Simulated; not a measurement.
## SnO2 (Cassiterite): band edges, effective masses and transport

Aim: where do the bands of SnO2 (Cassiterite) have their extrema, how heavy are electrons and holes, and what Seebeck coefficient follows?

Calculated with an electronic-structure code; DFT PBEsol, scalar-relativistic, plane waves, PAW; PAW set soft_1.

The experiments to compare with:

“Study on the Photocatalytic Properties of Flower-Shaped SnO2” (2022, pmc:9565917) quotes from earlier work for SnO2, rutile (bulk crystal): band gap (experimental gap quoted from earlier work) 3.6 eV [literature value quoted in passing in the paper's theory part; sample, method and …].

### Step 1. The starting structure

It takes space group P4_2/mnm (No. 136, tetragonal). The conventional cell has a = 4.738 Å, b = 4.738 Å, c = 3.187 Å, α = 90.00°, β = 90.00°, γ = 90.00°. Nearest to Sn lie 6 O at 2.05 to 2.06 Å. Nearest to O lie 3 Sn at 2.05 to 2.06 Å. Farther neighbours and most contacts between anions are not listed.

### Step 2. A first look on a coarse mesh

A cheap first run: it tells metal from semiconductor and sets the mesh and the occupations of what follows.

Contents of input.yaml:

```yaml
crystal:
  lattice:
    - [4.738, 0.0, 0.0]
    - [0.0, 4.738, 0.0]
    - [0.0, 0.0, 3.1865]
  atoms:
    - { symbol: Sn, position: [0.0, 0.0, 0.0] }
    - { symbol: Sn, position: [0.5, 0.5, 0.5] }
    - { symbol: O, position: [0.3071, 0.3071, 0.0] }
    - { symbol: O, position: [0.1929, 0.8071, 0.5] }
    - { symbol: O, position: [0.6929, 0.6929, 0.0] }
    - { symbol: O, position: [0.8071, 0.1929, 0.5] }
kpoints:
  mp_grid: { grid: [4, 4, 6] }
hamiltonian:
  xc: pbesol
  pseudopotentials: { kind: paw, paw: { folder: soft_1 }, xc_functional: pbe }
scf:
  occupations: { method: gaussian, width: 0.1 }
output:
  forces: true
  stress: true
  eigenvalues: true
basis:
  ecutwfc: 600.0
```

On the command line:

```console
> dft run input.yaml --threads 4 --pin off --max-ram 16384MiB --backend cpu --events-out ev --progress --plain --runs-dir out
```

Numbers of over 12 decimals in the logs are rounded to 6 here.

What it wrote:

```text
Engine: dft, aarch64-unknown-linux-gnu
Pseudopotentials: kind: paw
Pseudopotential: Sn, paw, valence charge 14, recommended cutoff 420 eV (normal), soft_1/Sn.paw
Pseudopotential: O, paw, valence charge 6, recommended cutoff 420 eV (normal), soft_1/O.paw
Functional definition: PBEsol
  exchange = pbesol_x
  correlation = pbesol_c
Crystal: 6 atoms, lattice volume = 71.533 Å³
Basis set: ecut = 600 eV, 2409 PW (Γ), exchange–correlation on 80×80×54 points (8 copies of the dense FFT grid, shifted against one another)
Bands: 32, of which v1, the nominal top of the filled ones, is band 26 counted from 1 (25 counted from 0)
Symmetry: 16 space group operations
Space group: P42/mnm (ITA 136), of the structure as read, at distance tolerance 4.2e-5 Å
k-points: 24 of 96
Non-local potential: Sn, projectors of the file, l = 0: 2, l = 1: 2, l = 2: 2, l = 3: 1
Non-local potential: O, projectors of the file, l = 0: 2, l = 1: 2, l = 2: 1
PAW form: soft (Blöchl's): semilocal exchange-correlation on the pseudo side does not see the compensation charge
PAW frozen core: Sn, regenerated for the run's functional, and the local potential with it (the file was generated under x = pbe(κ = 0.804, μ = 0.219515), c = pbe(β = 0.066725))
PAW frozen core: O, regenerated for the run's functional, and the local potential with it (the file was generated under x = pbe(κ = 0.804, μ = 0.219515), c = pbe(β = 0.066725))
PAW one-centre angular grid: Sn, 590 points (default); XC on 64 Gauss nodes
PAW one-centre angular grid: O, 110 points (default); XC on 64 Gauss nodes
Initial density: superposition of atomic densities (chi_scale 0.1, normalization cell, long waves kept (reshape's long-wave potential 0.00 eV rms))
Initial wavefunctions: pseudopotential atomic-orbital guess
Functional: x = pbesol(κ = 0.804, μ = 0.123457), c = pbesol(β = 0.046)
SCF iter   1: F=—  HF=-14143.836901 eV  |F-HF|=—  |Δ(HF+E_count)|=         —  Δρ=7.13e-2  dr2=2.73e0  ethr=3.10e-3  ⟨swp⟩=6.0  Hψ=3621  notcnv=0  defer=1
preconditioner: auto → Resta (q_TF=auto, 2.587 Å⁻¹)  ε∞=3.5  [insulator: Δε(μ)=1.566 eV  Ē_g=20.046 eV  σ=0.100 eV  W_gap=1.00  n_scr=18 (ndim 8)  ℏωp=31.7 eV  f_vac=0.000  D(μ)=0.00/eV (n_scr^D=0)  ε∞_Penn≈3.5]
SCF iter   2: F=—  HF=-14143.351535 eV  |F-HF|=—  |Δ(HF+E_count)|=   4.85e-1  Δρ=3.63e-2  dr2=7.00e-1  ethr=3.10e-3  ⟨swp⟩=3.0  Hψ=1685  notcnv=0  defer=42
SCF iter   3: F=—  HF=-14143.223920 eV  |F-HF|=—  |Δ(HF+E_count)|=   1.28e-1  Δρ=5.33e-3  dr2=1.69e-2  ethr=1.35e-3  ⟨swp⟩=2.7  Hψ=1315  notcnv=0  defer=42
SCF iter   4: F=—  HF=-14143.226973 eV  |F-HF|=—  |Δ(HF+E_count)|=   3.05e-3  Δρ=9.72e-4  dr2=4.67e-4  ethr=3.25e-5  ⟨swp⟩=2.6  Hψ=1378  notcnv=0  defer=18
automatic band count: iteration 4 solves 31 bands in place of 32: the levels show a gap, and the empty bands left out lie too high to hold charge; the band table lists the bands solved (type scf.n_extra_bands for more)
SCF iter   5: F=—  HF=-14143.227497 eV  |F-HF|=—  |Δ(HF+E_count)|=   5.24e-4  Δρ=1.43e-4  dr2=2.12e-5  ethr=8.98e-7  ⟨swp⟩=2.2  Hψ=1126  notcnv=0  defer=18
SCF iter   6: F=—  HF=-14143.227504 eV  |F-HF|=—  |Δ(HF+E_count)|=   7.37e-6  Δρ=5.30e-5  dr2=1.70e-6  ethr=4.08e-8  ⟨swp⟩=2.0  Hψ=1328  notcnv=0  defer=18
SCF iter   7: F=-14143.227504 eV  HF=-14143.227504 eV  |F-HF|=3.91e-9  |Δ(HF+E_count)|=   1.29e-8  Δρ=1.11e-5  dr2=9.54e-8  ethr=1.92e-10  ⟨swp⟩=9.0  Hψ=4085  notcnv=0
SCF 1 converged in 7 iterations: F = -14143.227504 eV  dr2 = 9.54e-8
  greatest PAW one-centre occupation: 0.997 electrons in one spin orbital (limit 2), on the Sn atom at site 1 (counted from 0), in its partial waves of l = 2
SCF converged after 7 iterations
Free energy (F): -14143.227504 eV
Harris-Foulkes:  -14143.227504 eV  (|F-HF|=3.91e-9)
Internal energy: -14143.227504 eV  (E = F + TS)
E sigma→0 (E₀):  -14143.227504 eV
Fermi energy:    10.024030 eV
--- Per-component energies (eV) ---
  E_band       = -118.245480
  E_kinetic    = 1017.729760
  E_local      = -3163.506874  (includes V_loc(G=0)·N_el)
  E_nonlocal   = 506.949762
  E_hartree    = 1438.664333
  E_xc         = -530.809639
  E_vxc        = -522.784569  (∫ρ·V_xc dr)
  E_paw        = -9230.114780  (= ΣΔE_a)
  E_vpaw       = -833.959979  (= ΣTr[D̂ρ^β])
  E_aug_tail   = 0.000882  (compensation charges beyond the density's cutoff)
  E_ewald      = -4182.851779
  E_core_change = 0.710831  (= ΣΔE_core)
  E_smearing   = -0.000000  (= −TS)
  E_closure    = 0.000000  (closes the sum)
  Σ components = -14143.227504   (vs F -14143.227504, Δ=0.00e0)
--- Forces (eV/Å), atoms counted from 1 ---
  atom   1  Sn     0.00000000    -0.00000000     0.00000000
  atom   2  Sn    -0.00000000     0.00000000    -0.00000000
  atom   3  O     -0.14397832    -0.14397832     0.00000000
  atom   4  O      0.14397832    -0.14397832    -0.00000000
  atom   5  O      0.14397832     0.14397832    -0.00000000
  atom   6  O     -0.14397832     0.14397832     0.00000000
  max |Σ_I F_I| component: 1.67e-16 eV/Å
--- Stress (GPa, compression-positive) ---
        3.940574       0.000000       0.000000
        0.000000       3.940574       0.000000
        0.000000       0.000000       5.787510
  P = ⅓ Tr σ = 4.5562 GPa (45.562 kbar)
--- Band table (eV; the first three rows and the last of 24) ---
  k-point 0: bands = [... 22 lower, 8.1958, 8.6470, 8.6470, 9.4333, 10.6147, 15.4767, 15.6286, 15.6286, ... 1 higher]
  k-point 1: bands = [... 22 lower, 7.2576, 8.6694, 8.6694, 9.1992, 12.1248, 15.9947, 16.7241, 16.7241, ... 1 higher]
  k-point 2: bands = [... 22 lower, 6.9822, 8.4317, 8.4317, 8.5696, 14.1884, 16.3139, 18.1144, 18.7152, ... 1 higher]
  k-point 23: bands = [... 22 lower, 8.4481, 8.4481, 8.5915, 8.5915, 14.2605, 14.2605, 18.1416, 18.1416, ... 1 higher]
```

The job ended after 1.5 s (4 threads of Arm Neoverse V1, shared host; peak memory 0.43 GiB; 5.4 s of CPU time).

A gap read on the k-mesh alone can miss the band edges.

Numbers from this step:

- free energy: -14143.2275 eV
- pressure: 4.556 GPa
- energy per atom: -2357.2046 eV
- volume per atom: 11.92 Å³/atom
- VBM k: 0, 0, 0
- CBM k: 0, 0, 0
- gap on the ground-state mesh: 1.181 eV
- direct gap on the ground-state mesh: 1.181 eV

Force by atom:

| atom | x (eV/Å) | y (eV/Å) | z (eV/Å) | size |
| --- | --- | --- | --- | --- |
| Sn1 | 0.000 | 0.000 | 0.000 | 0.000 |
| Sn2 | 0.000 | 0.000 | 0.000 | 0.000 |
| O3 | -0.144 | -0.144 | 0.000 | 0.204 |
| O4 | 0.144 | -0.144 | 0.000 | 0.204 |
| O5 | 0.144 | 0.144 | 0.000 | 0.204 |
| O6 | -0.144 | 0.144 | 0.000 | 0.204 |

The cell starts compressed (4.6 GPa), and the mesh shows a gap of 1.18 eV.

### Step 3. Relaxation

Band edges move by tens of meV for each per cent of volume, so cell and ions are relaxed before anything is read from the bands.

input.yaml, the sections that differ from step 2:

```yaml
kpoints:
  mp_grid: { grid: [6, 6, 8] }
scf:
  occupations: { method: gaussian, width: 0.02 }
output:
  forces: true
  stress: true
  eigenvalues: true
  write_density: true
  write_potential: true
  elf: true
  volumetric_format: npy
relax:
  adjacent_minimum: "off"
  f_tol: 0.005
  max_steps: 80
  cell: { stress_tol: 0.05 }
# crystal, hamiltonian, basis: as in step 2
```

What it wrote:

```text
[...]
Crystal: 6 atoms, lattice volume = 71.533 Å³
Basis set: ecut = 600 eV, 2409 PW (Γ), exchange–correlation on 80×80×54 points (8 copies of the dense FFT grid, shifted against one another)
Bands: 32, of which v1, the nominal top of the filled ones, is band 26 counted from 1 (25 counted from 0)
Symmetry: 16 space group operations
[...]
k-points: 50 of 288
[...]
SCF iter   1: F=—  HF=-14143.837544 eV  |F-HF|=—  |Δ(HF+E_count)|=         —  Δρ=7.14e-2  dr2=2.74e0  ethr=3.10e-3  ⟨swp⟩=6.2  Hψ=7342  notcnv=0
[...]
SCF iter   7: F=-14143.228711 eV  HF=-14143.228711 eV  |F-HF|=1.46e-8  |Δ(HF+E_count)|=   3.58e-8  Δρ=1.19e-5  dr2=9.90e-8  ethr=1.92e-10  ⟨swp⟩=16.1  Hψ=13736  notcnv=0
SCF 1 converged in 7 iterations: F = -14143.228711 eV  dr2 = 9.90e-8
[...]
relax step   1: F+E_penalty+E_count = -14143.22871145 eV  Δ(F+E_penalty+E_count) = +0.000e0 eV  max|allowed force component| = 1.442e-1 eV/Å  Δτ_max = 0.0000 Å  P = +4.576 GPa  Ω = 71.533 Å³  (7 SCF iters, dr2 threshold 1.00e-7 eV, accepted)
Crystal: 6 atoms, lattice volume = 72.977 Å³
Basis set: ecut = 600 eV, 2457 PW (Γ), exchange–correlation on 80×80×54 points (8 copies of the dense FFT grid, shifted against one another)
[...]
iter 1 solved again at ethr=1.72e-5 eV; its pass at ethr=3.10e-3 eV (dr2=8.95e-3 eV) is discarded
[...]
SCF iter   6: F=-14143.251409 eV  HF=-14143.251409 eV  |F-HF|=2.04e-8  |Δ(HF+E_count)|=   6.73e-7  Δρ=4.79e-6  dr2=1.84e-8  ethr=1.15e-9  ⟨swp⟩=10.9  Hψ=11833  notcnv=0
SCF 2 converged in 6 iterations: F = -14143.251409 eV  dr2 = 1.84e-8
[...]
relax step   2: F+E_penalty+E_count = -14143.25140890 eV  Δ(F+E_penalty+E_count) = -2.270e-2 eV  max|allowed force component| = 8.334e-3 eV/Å  Δτ_max = 0.0055 Å  P = +0.279 GPa  Ω = 72.977 Å³  energy of the carried Pulay correction = -1.566e-4 eV  (6 SCF iters, dr2 threshold 6.00e-7 eV, accepted)
Crystal: 6 atoms, lattice volume = 73.068 Å³
Basis set: ecut = 600 eV, 2441 PW (Γ), exchange–correlation on 80×80×54 points (8 copies of the dense FFT grid, shifted against one another)
[...]
SCF iter   4: F=-14143.251785 eV  HF=-14143.251785 eV  |F-HF|=3.18e-8  |Δ(HF+E_count)|=   2.62e-7  Δρ=1.46e-5  dr2=8.91e-8  ethr=1.15e-9  ⟨swp⟩=8.0  Hψ=11748  notcnv=0
SCF 3 converged in 4 iterations: F = -14143.251785 eV  dr2 = 8.91e-8
relax step   3: F+E_penalty+E_count = -14143.25178503 eV  Δ(F+E_penalty+E_count) = -3.761e-4 eV  max|allowed force component| = 2.541e-2 eV/Å  Δτ_max = 0.0018 Å  P = -0.069 GPa  Ω = 73.068 Å³  energy of the carried Pulay correction = -1.663e-4 eV  (4 SCF iters, dr2 threshold 6.00e-7 eV, accepted)
[...]
relax step   4: F+E_penalty+E_count = -14143.25190209 eV  Δ(F+E_penalty+E_count) = -1.171e-4 eV  max|allowed force component| = 8.511e-3 eV/Å  Δτ_max = 0.0012 Å  P = -0.034 GPa  Ω = 73.050 Å³  energy of the carried Pulay correction = -1.644e-4 eV  (4 SCF iters, dr2 threshold 4.04e-8 eV, accepted)
[...]
relax step   5: F+E_penalty+E_count = -14143.25192636 eV  Δ(F+E_penalty+E_count) = -2.427e-5 eV  max|allowed force component| = 7.147e-6 eV/Å  Δτ_max = 0.0005 Å  P = -0.001 GPa  Ω = 73.026 Å³  energy of the carried Pulay correction = -1.618e-4 eV  (4 SCF iters, dr2 threshold 1.04e-8 eV, accepted)
[...]
SCF iter   4: F=-14143.252090 eV  HF=-14143.252090 eV  |F-HF|=3.29e-10  |Δ(HF+E_count)|=   1.14e-8  Δρ=3.82e-7  dr2=3.66e-11  ethr=1.00e-12  ⟨swp⟩=6.0  Hψ=9466  notcnv=0
SCF 6 converged in 4 iterations: F = -14143.252090 eV  dr2 = 3.66e-11
relax step   6: F+E_penalty+E_count = -14143.25209006 eV  Δ(F+E_penalty+E_count) = -1.637e-4 eV  max|allowed force component| = 1.064e-5 eV/Å  Δτ_max = 0.0000 Å  P = -0.000 GPa  Ω = 73.026 Å³  stress off target by 1.70e-3 GPa  SCF on the basis re-selected at this cell (its energy is not comparable with the rows above)  (4 SCF iters)
basis re-selected at this cell: Δ(F+E_penalty+E_count) = -1.637e-4 eV, ΔP = +0.000 GPa vs the last step (what re-selecting the basis moved, of the pressure what is left beyond the Pulay correction that the steps carried, after the strain that the cell walked since its last selection, with what the two solves' SCF thresholds leave and, on support functions, any second-order correction that the steps lacked; it is no m [...]
SCF converged after 4 iterations
Free energy (F): -14143.252090 eV
[...]
Internal energy: -14143.252090 eV  (E = F + TS)
E sigma→0 (E₀):  -14143.252090 eV
Fermi energy:    9.590253 eV
[...]
--- Forces (eV/Å), atoms counted from 1 ---
  atom   1  Sn     0.00000000    -0.00000000     0.00000000
  atom   2  Sn    -0.00000000     0.00000000     0.00000000
  atom   3  O      0.00001064     0.00001064     0.00000000
  atom   4  O     -0.00001064     0.00001064    -0.00000000
  atom   5  O     -0.00001064    -0.00001064    -0.00000000
  atom   6  O      0.00001064    -0.00001064     0.00000000
  max |Σ_I F_I| component: 1.73e-18 eV/Å
--- Stress (GPa, compression-positive) ---
       -0.001280       0.000000       0.000000
        0.000000      -0.001280       0.000000
        0.000000       0.000000       0.001703
  P = ⅓ Tr σ = -0.0003 GPa (-0.003 kbar)
--- Band table (eV; the first three rows and the last of 50) ---
  k-point 0: bands = [... 22 lower, 7.8683, 8.3568, 8.3568, 9.1278, 10.0527, 14.9952, 15.1884, 15.1884, ... 2 higher]
  k-point 1: bands = [... 22 lower, 7.2996, 8.3866, 8.3866, 8.9992, 11.0471, 15.3033, 15.8347, 15.8347, ... 2 higher]
  k-point 2: bands = [... 22 lower, 6.5765, 8.2860, 8.2860, 8.6347, 12.6537, 15.7506, 17.2531, 17.2531, ... 2 higher]
  k-point 49: bands = [... 22 lower, 8.1730, 8.1730, 8.3108, 8.3108, 13.6953, 13.6953, 17.7565, 17.7565, ... 2 higher]
--- Relaxed structure (5 steps of the walk, 5 accepted, 1 SCFs on fresh bases) ---
  F+E_penalty+E_count = -14143.25209006 eV   max|allowed force component| = 1.064e-5 eV/Å   (the final SCF, on the basis selected at the relaxed cell)
  cell:  # Å, volume = 73.0261 Å³
    - [4.768702, 0, 0]
    - [0, 4.768702, 0]
    - [0, 0, 3.211276]
  atoms:
    - { symbol: Sn, position: [0, 0, 0] }
    - { symbol: Sn, position: [0.5, 0.5, 0.5] }
    - { symbol: O, position: [0.306298, 0.306298, 0] }
    - { symbol: O, position: [0.193702, 0.806298, 0.5] }
    - { symbol: O, position: [0.693702, 0.693702, 0] }
    - { symbol: O, position: [0.806298, 0.193702, 0.5] }
```

The job ended after 17 s (4 threads; peak memory 0.51 GiB; 65 s of CPU time).

Relaxation path:

| step | energy less that of the first step (eV) | largest force component (eV/Å) | pressure (GPa) | volume (Å³) |
| --- | --- | --- | --- | --- |
| 1 | 0.0000 | 0.1442 | 4.58 | 71.53 |
| 2 | -0.0227 | 0.0083 | 0.28 | 72.98 |
| 3 | -0.0231 | 0.0254 | -0.07 | 73.07 |
| 4 | -0.0232 | 0.0085 | -0.03 | 73.05 |
| 5 | -0.0232 | 0.0000 | 0.00 | 73.03 |
| 6* | -0.0234 | 0.0000 | 0.00 | 73.03 |

Relaxation steps marked * repeat the geometry before them on a plane-wave basis chosen anew for their cell, so energy and pressure can jump there.

Forces are held to the 16 operations that the run works with; a distortion that breaks them can't arise in this run.

| conventional cell, symmetrised | before | after | change |
| --- | --- | --- | --- |
| a (Å) | 4.738 | 4.769 | +0.6 % |
| b (Å) | 4.738 | 4.769 | +0.6 % |
| c (Å) | 3.187 | 3.211 | +0.8 % |
| volume (Å³/atom) | 11.92 | 12.17 | +2.1 % |

Final coordinates:

```cif
data_structure
_symmetry_space_group_name_H-M 'P 1'
_symmetry_Int_Tables_number 1
_cell_length_a 4.7687
_cell_length_b 4.7687
_cell_length_c 3.2113
_cell_angle_alpha 90.000
_cell_angle_beta 90.000
_cell_angle_gamma 90.000
_cell_volume 73.03
loop_
_atom_site_label
_atom_site_type_symbol
_atom_site_fract_x
_atom_site_fract_y
_atom_site_fract_z
_atom_site_occupancy
Sn1 Sn 0.00000 0.00000 0.00000 1
Sn2 Sn 0.50000 0.50000 0.50000 1
O3 O 0.30630 0.30630 0.00000 1
O4 O 0.19370 0.80630 0.50000 1
O5 O 0.69370 0.69370 0.00000 1
O6 O 0.80630 0.19370 0.50000 1
```

This step gave:

```
free energy                         : -14143.2521 eV
pressure                            : -2.86e-4 GPa
energy per atom                     : -2357.2087 eV
volume per atom                     : 12.17 Å³/atom
gap on the ground-state mesh        : 0.9249 eV
direct gap on the ground-state mesh : 0.9249 eV
```

ELF in the ab plane at fractional z = 0.000, with atoms of Sn and O within 0.2 Å of it. It is the smooth field of the valence electrons, not physical close to the nuclei.

Ten even steps from '_' (0.00) to '@' (0.82), each cell a mean:
```
____::..______..::----::..__
....::..______==##%%##==::..
::::..______::##@@@@@@%%==::
....________--%%@@****@@##--
____________::##@@****@@%%--
______........==%%@@@@@@##::
__..--****==....==##%%##==..
__==%%@@@@%%++....::--::____
..++@@@@##%%%%==..__________
..++@@%%==##@@**..__________
..--##@@%%@@@@**..______....
..::==##@@@@%%--______..::::
__..::--++++==..____..::..__
____........________..::..__
```
Columns run along a (4.8 Å), rows up along b (4.8 Å). Atoms in or near the plane, at fractional coordinates: Sn at (0.00, 0.00), O at (0.31, 0.31), O at (0.69, 0.69).

Valence density in the ab plane at fractional z = 0.000, with atoms of Sn and O within 0.2 Å of it. It is the smooth field of the valence electrons, not physical close to the nuclei.

Ten even steps from '0' (0 e/Å³) to '9' (12 e/Å³), each cell a mean:
```
74100000000026
31000000000002
00000000022100
00000000255200
00000000255200
00000000122000
00000000000000
00001100000000
00024310000000
00146410000000
00024200000000
10001000000001
53000000000014
95100000000037
```
Columns run along a (4.8 Å), rows up along b (4.8 Å). Atoms in or near the plane, at fractional coordinates: Sn at (0.00, 0.00), O at (0.31, 0.31), O at (0.69, 0.69).

Electrostatic potential energy in the ab plane at fractional z = 0.000, with atoms of Sn and O within 0.2 Å of it. With pseudopotentials it is smooth inside the atoms' cores, unlike the true potential.

Ten even steps from '0' (-29 eV) to '9' (16 eV), each cell a mean:
```
95268999998437
32479999987633
45789999732564
88899998300278
99999998200389
99999988623799
99999988888999
99975688899999
99720169999999
88600059999998
67720279999876
23576799998742
74378999998525
97268999998439
```
Columns run along a (4.8 Å; values clipped at the 3rd and 97th percentile), rows up along b (4.8 Å). Atoms in or near the plane, at fractional coordinates: Sn at (0.00, 0.00), O at (0.31, 0.31), O at (0.69, 0.69).

### Step 4. Tight relaxation

The runs that follow take small differences, which need a base closer to rest than an ordinary relaxation gives.

Contents of input.yaml:

```yaml
crystal:
  lattice:
    - [4.7687023454, 0.0, 0.0]
    - [0.0, 4.7687023454, 0.0]
    - [0.0, 0.0, 3.2112763929]
  atoms:
    - { symbol: Sn, position: [0.0, 0.0, 0.0] }
    - { symbol: Sn, position: [0.5, 0.5, 0.5] }
    - { symbol: O, position: [0.3062982697, 0.3062982697, 0.0] }
    - { symbol: O, position: [0.1937017303, 0.8062982697, 0.5] }
    - { symbol: O, position: [0.6937017303, 0.6937017303, 0.0] }
    - { symbol: O, position: [0.8062982697, 0.1937017303, 0.5] }
kpoints:
  mp_grid: { grid: [6, 6, 8] }
hamiltonian:
  xc: pbesol
  pseudopotentials: { kind: paw, paw: { folder: soft_1 }, xc_functional: pbe }
scf:
  occupations: { method: fixed }
output:
  forces: true
  stress: true
  eigenvalues: true
basis:
  ecutwfc: 600.0
relax:
  adjacent_minimum: "off"
  f_tol: 0.001
  max_steps: 60
  cell: { stress_tol: 0.01 }
```

What it wrote:

```text
[...]
Crystal: 6 atoms, lattice volume = 73.026 Å³
Basis set: ecut = 600 eV, 2441 PW (Γ), exchange–correlation on 80×80×54 points (8 copies of the dense FFT grid, shifted against one another)
Bands: 32, of which v1, the nominal top of the filled ones, is band 26 counted from 1 (25 counted from 0)
Symmetry: 16 space group operations
[...]
k-points: 50 of 288
[...]
cell:  # Å, volume = 73.0261 Å³
    - [4.7687023454, 0.0, 0.0]
    - [0.0, 4.7687023454, 0.0]
    - [0.0, 0.0, 3.2112763929]
  atoms:
    - { symbol: Sn, position: [0.0, 0.0, 0.0] }
    - { symbol: Sn, position: [0.500000, 0.500000, 0.500000] }
    - { symbol: O, position: [0.306298, 0.306298, 0.0] }
    - { symbol: O, position: [0.1937017303, 0.806298, 0.500000] }
    - { symbol: O, position: [0.693702, 0.693702, 0.0] }
    - { symbol: O, position: [0.806298, 0.1937017303, 0.500000] }
[key lines of the parts left out:]
SCF converged after 6 iterations
Free energy (F): -14143.252090 eV
Fermi energy:    9.127801 eV
P = ⅓ Tr σ = -0.0003 GPa (-0.003 kbar)
```

Elapsed: 6.3 s, on 4 threads; peak memory 0.5 GiB; 24 s of CPU time.

Little changed from the start: no atom moved by 0.005 Å and no cell edge by 0.1 %.

Numbers from this step:

| Item | Value |
| --- | --- |
| pressure | -3.03e-4 GPa |

[end of part 1 of 2]

[Launcher and loader lines and one remark on files are left out of these logs.]

[Logs are printed without paths, hosts, clocks, repeated set-up lines and the standing remarks that a program may print on its own settings, such as how far it seeks lower states.]

[Hosts, paths, dates, database ids (printed as entryN), source tags and the programs' standing remarks are cut or masked in the printed files.]
